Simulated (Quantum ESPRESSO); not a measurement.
# GdB6: parallel and opposed starts, part 3 of 3

Does GdB6 prefer parallel or opposed moments, or none?

Quantum ESPRESSO 7.5; PBE with U = 6 eV on Gd f (atomic projectors); plane waves with SSSP 1.3 efficiency PBE potentials, no spin-orbit coupling.

So far, absolute magnetization (μB): step 2 (run 1 (ferro +)) 7.18.

## (5) Start 4: antiferro q=(0,0,1/2) +−

The cell is doubled to 14 atoms to hold this order.

File pw.in:

```
&CONTROL
  calculation = 'scf'
  prefix = 'pwscf'
  outdir = './tmp'
  pseudo_dir = './pseudo'
  disk_io = 'nowf'
/
&SYSTEM
  ibrav = 0
  celldm(1) = 8
  nat = 14
  ntyp = 3
  ecutwfc = 50
  ecutrho = 400
  nbnd = 51
  occupations = 'smearing'
  smearing = 'fd'
  degauss = 0.00367493
  nspin = 2
  starting_magnetization(1) = 0.3889
  starting_magnetization(2) = -0.3889
  starting_magnetization(3) = 0
/
&ELECTRONS
  conv_thr = 2.8d-08
  electron_maxstep = 150
  mixing_beta = 0.3
/
ATOMIC_SPECIES
Gd1   157.2500 Gd.paw.z_18.atompaw.wentzcovitch.v1.2.upf
Gd2   157.2500 Gd.paw.z_18.atompaw.wentzcovitch.v1.2.upf
B      10.8100 b_pbe_v1.4.uspp.F.UPF
CELL_PARAMETERS alat
   0.9713192280576    0.0000000000000    0.0000000000000
   0.0000000000000    0.9713192280576    0.0000000000000
   0.0000000000000    0.0000000000000    1.9426384561153
ATOMIC_POSITIONS crystal
Gd1     0.0000000000    0.0000000000    0.0000000000
Gd2     0.0000000000    0.0000000000    0.5000000000
B       0.2070000000    0.5000000000    0.2500000000
B       0.2070000000    0.5000000000    0.7500000000
B       0.5000000000    0.2070000000    0.2500000000
B       0.5000000000    0.2070000000    0.7500000000
B       0.7930000000    0.5000000000    0.2500000000
B       0.7930000000    0.5000000000    0.7500000000
B       0.5000000000    0.7930000000    0.2500000000
B       0.5000000000    0.7930000000    0.7500000000
B       0.5000000000    0.5000000000    0.1035000000
B       0.5000000000    0.5000000000    0.6035000000
B       0.5000000000    0.5000000000    0.3965000000
B       0.5000000000    0.5000000000    0.8965000000
K_POINTS automatic
8 8 4 0 0 0
HUBBARD {atomic}
U Gd1-4f 6.0000
U Gd2-4f 6.0000
```

Started as:

```console
OMP_NUM_THREADS=1 mpirun -n 4 pw.x -nk 4 -in pw.in > pw.out
```

The program printed:

```text
     [... lines left out ...]
Program PWSCF v.7.5 starts
     [... lines left out ...]
     number of atoms/cell      =           14
     [... lines left out ...]
     number of electrons       =        72.00
     number of Kohn-Sham states=           51
     kinetic-energy cutoff     =      50.0000  Ry
     charge density cutoff     =     400.0000  Ry
     scf convergence threshold =      2.8E-08
     [... lines left out ...]
     16 Sym. Ops., with inversion, found
     [... lines left out ...]
     number of k points=    45  Fermi-Dirac smearing, width (Ry)=  0.0037
     [... lines left out ...]
     iteration # 16     ecut=    50.00 Ry     beta= 0.30
     [... lines left out ...]
     Magnetic moment per site  (integrated on atomic sphere of radius R)
     atom   1 (R=0.295)  charge= 15.4644  magn=  7.0730
     atom   2 (R=0.295)  charge= 15.4644  magn= -7.0730
     atom   3 (R=0.166)  charge=  1.3651  magn= -0.0000
     atom   4 (R=0.166)  charge=  1.3651  magn= -0.0000
     atom   5 (R=0.166)  charge=  1.3651  magn= -0.0000
     atom   6 (R=0.166)  charge=  1.3651  magn= -0.0000
     atom   7 (R=0.166)  charge=  1.3651  magn= -0.0000
     atom   8 (R=0.166)  charge=  1.3651  magn= -0.0000
     atom   9 (R=0.166)  charge=  1.3651  magn= -0.0000
     atom  10 (R=0.166)  charge=  1.3651  magn= -0.0000
     atom  11 (R=0.166)  charge=  1.3650  magn= -0.0070
     atom  12 (R=0.166)  charge=  1.3650  magn=  0.0070
     atom  13 (R=0.166)  charge=  1.3650  magn=  0.0070
     atom  14 (R=0.166)  charge=  1.3650  magn= -0.0070
     [... lines left out ...]
     Tr[ns(  1)] (up, down, total) =   7.01083  0.04931  7.06014
     [... lines left out ...]
     Tr[ns(  2)] (up, down, total) =   0.04931  7.01083  7.06014
     [... lines left out ...]
     the Fermi energy is    12.8242 ev
!    total energy              =   -1445.10264680 Ry
     estimated scf accuracy    <          3.8E-09 Ry
     smearing contrib. (-TS)   =      -0.00072335 Ry
     [... lines left out ...]
     total magnetization       =     0.00 Bohr mag/cell
     absolute magnetization    =    14.50 Bohr mag/cell
     convergence has been achieved in  16 iterations
```

The job ended after 9.3 min (4 MPI ranks of Arm Neoverse N1, shared host; peak memory 2.2 GiB; 37 min of CPU time).

Numbers from this step:

| Item | Value |
| --- | --- |
| smearing term TS | 0.009842 eV |
| magnetization | 0 μB |
| absolute magnetization | 14.50 μB |
| final state | antiferromagnetic |
| largest moment | 7.073 μB |

## (6) Run 5 (no spin polarisation)

File pw.in:

```
&CONTROL
  calculation = 'scf'
  prefix = 'pwscf'
  outdir = './tmp'
  pseudo_dir = './pseudo'
  disk_io = 'nowf'
/
&SYSTEM
  ibrav = 0
  celldm(1) = 8
  nat = 7
  ntyp = 2
  ecutwfc = 50
  ecutrho = 400
  nbnd = 28
  occupations = 'smearing'
  smearing = 'fd'
  degauss = 0.00367493
/
&ELECTRONS
  conv_thr = 1.4d-08
  electron_maxstep = 150
  mixing_beta = 0.3
/
ATOMIC_SPECIES
Gd    157.2500 Gd.paw.z_18.atompaw.wentzcovitch.v1.2.upf
B      10.8100 b_pbe_v1.4.uspp.F.UPF
CELL_PARAMETERS alat
   0.9713192280576    0.0000000000000    0.0000000000000
   0.0000000000000    0.9713192280576    0.0000000000000
   0.0000000000000    0.0000000000000    0.9713192280576
ATOMIC_POSITIONS crystal
Gd      0.0000000000    0.0000000000    0.0000000000
B       0.2070000000    0.5000000000    0.5000000000
B       0.5000000000    0.2070000000    0.5000000000
B       0.7930000000    0.5000000000    0.5000000000
B       0.5000000000    0.7930000000    0.5000000000
B       0.5000000000    0.5000000000    0.2070000000
B       0.5000000000    0.5000000000    0.7930000000
K_POINTS automatic
8 8 8 0 0 0
HUBBARD {atomic}
U Gd-4f 6.0000
```

The program printed:

```text
     [... lines left out ...]
Program PWSCF v.7.5 starts
     [... lines left out ...]
     number of atoms/cell      =            7
     [... lines left out ...]
     number of electrons       =        36.00
     number of Kohn-Sham states=           28
     kinetic-energy cutoff     =      50.0000  Ry
     charge density cutoff     =     400.0000  Ry
     scf convergence threshold =      1.4E-08
     [... lines left out ...]
     48 Sym. Ops., with inversion, found
     [... lines left out ...]
     number of k points=    35  Fermi-Dirac smearing, width (Ry)=  0.0037
     [... lines left out ...]
     iteration # 16     ecut=    50.00 Ry     beta= 0.30
     [... lines left out ...]
     Tr[ns(  1)] =   7.47012
     [... lines left out ...]
     the Fermi energy is    12.2342 ev
!    total energy              =    -721.77374227 Ry
     estimated scf accuracy    <          1.8E-09 Ry
     smearing contrib. (-TS)   =      -0.00922998 Ry
     [... lines left out ...]
     convergence has been achieved in  16 iterations
```

Run time: 57 s. Hardware: 4 MPI ranks; peak memory 0.93 GiB.

This step gave:

```
smearing term TS : 0.1256 eV
final state      : non-magnetic (no spin polarisation)
```

## (7) Energies of the orders

An order is kept where moments of 0.15 μB or more survive with the typed signs; meshes match where a doubled cell samples the same k points as the first cell.

Orders:

```
                       start        final state  typed order kept  energy over the lowest (meV a seeded atom)  largest site moment (μB)  net moment (μB a cell of the first run)  mesh matched  CPU time (s)
                     ferro +      ferromagnetic               yes                                       11.49                     7.038                                    7.061           yes         368.8
  antiferro q=(0,1/2,1/2) +-  antiferromagnetic               yes                                           0                     7.069                                        0           yes          2255
antiferro q=(1/2,1/2,1/2) +-  antiferromagnetic               yes                                       3.132                     7.068                                        0           yes          1419
    antiferro q=(0,0,1/2) +-  antiferromagnetic               yes                                       2.553                     7.073                                        0           yes          2233
        no spin polarisation       non-magnetic                 -                                       10582                         0                                        0           yes         228.9
```

## (8) Occupations of the corrected shells in the lowest state

Occupations of the Hubbard shells:

```
block  type  shell  spin  electrons                         occupation numbers
    1   Gd1     4f    up      7.011  1.002 1.002 1.002 1.002 1.002 1.002 1.002
    1   Gd1     4f  down     0.0516  0.005 0.006 0.006 0.008 0.008 0.008 0.011
    2   Gd2     4f    up     0.0516  0.005 0.006 0.006 0.008 0.008 0.008 0.011
    2   Gd2     4f  down      7.011  1.002 1.002 1.002 1.002 1.002 1.002 1.002
```

## (9) Results

```
lowest state found                       : antiferromagnetic (from antiferro q=(0,1/2,1/2) +-)
largest site moment                      : 7.07 μB
next state with moments                  : antiferromagnetic, 2.55 meV a seeded atom higher
state without moments (under the same U) : 10582 meV a seeded atom higher
```

What this shows: The two lowest states lie so close that the mesh, the smearing, the functional or spin–orbit coupling could swap them. Under a U the spinless run pays the Hubbard penalty of a partly filled shell, so its energy overstates what forming the moments gains. This is the lowest of 5 collinear or spinless starts, no proof of the ground state. The 4f shell is half filled, so the spin-only picture is fair.

[Logs and program files are shortened in this print: banners, set-up blocks, solver, clock and traceback lines can be left out without a mark of their own.]

[Logs are printed without paths, hosts, clocks, repeated set-up lines and the standing remarks that a program may print on its own settings, such as how far it seeks lower states.]

[Hosts, paths, dates, database ids (printed as entryN), source tags and the programs' standing remarks are cut or masked in the printed files.]

[Where a cell is said to come from a database of computed structures, the database is the Materials Project.]
